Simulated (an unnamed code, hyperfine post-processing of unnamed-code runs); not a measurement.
# LiMnF4: isotropic lines and sites in a paramagnetic 7Li spectrum

Calculated values: DFT, PBEsol+U, plane-wave PAW, default files (PAW set soft_2), collinear spin, scalar-relativistic (unnamed code), contact and point-dipole shifts scaled to 320 K with Θ = 0 K (a pure Curie law); spin-only moments, above the ordering temperature.

```
Mn F Li
1.0
     0.00000    0.00000    6.21362
     3.11573   -3.25371    0.00000
     3.11573    3.25371    0.00000
Mn F Li
2 8 2
Direct
  0.25000 0.50000 0.50000
  0.75000 0.50000 0.50000
  0.25000 0.79111 0.79111
  0.75000 0.79111 0.79111
  0.25000 0.20889 0.20889
  0.75000 0.20889 0.20889
  0.00000 0.30360 0.69640
  0.50000 0.30360 0.69640
  0.00000 0.69640 0.30360
  0.50000 0.69640 0.30360
  0.00000 0.00000 0.00000
  0.50000 0.00000 0.00000
```

7Li MAS at 7.05 T (116.7 MHz), 62.5 kHz, 320 K; contact and dipolar shift alone, no orbital or quadrupolar part; lines under 1.5 % of the strongest are left out. NMR lines, with heights relative to the strongest:

| position (ppm) | intensity |
| --- | --- |
| -796.4 | 4.2 |
| -260.7 | 14 |
| 275.0 | 100 |
| 810.8 | 19 |
| 1346.5 | 1.8 |

Q: Find the isotropic shifts among the lines and assign them to the Li sites.

Sidebands are spaced by 536 ppm (the spinning rate over the resonance of 116.7 MHz). An isotropic line need not be the tallest: it is the area-weighted centre of its own family of sidebands, and the one that stays put when the rate is changed. Isotropic shifts: 275 ppm for atom 11 and the 1 atom equivalent to it (8 Mn through links of 129° (8)), reduced anisotropy -780 ppm.

Cost of the run (unnamed code, SCF and fields at the nuclei, PBEsol+U, spin-polarised, LiMnF4, 12 atoms, k-mesh 4×5×5, cutoff 420 eV): 14 s of wall time on 4 threads of Arm Neoverse V1, shared host.

[Logs are printed without paths, hosts, clocks, repeated set-up lines and the standing remarks that a program may print on its own settings, such as how far it seeks lower states.]

[Hosts, paths, dates, database ids (printed as entryN), source tags and the programs' standing remarks are cut or masked in the printed files.]
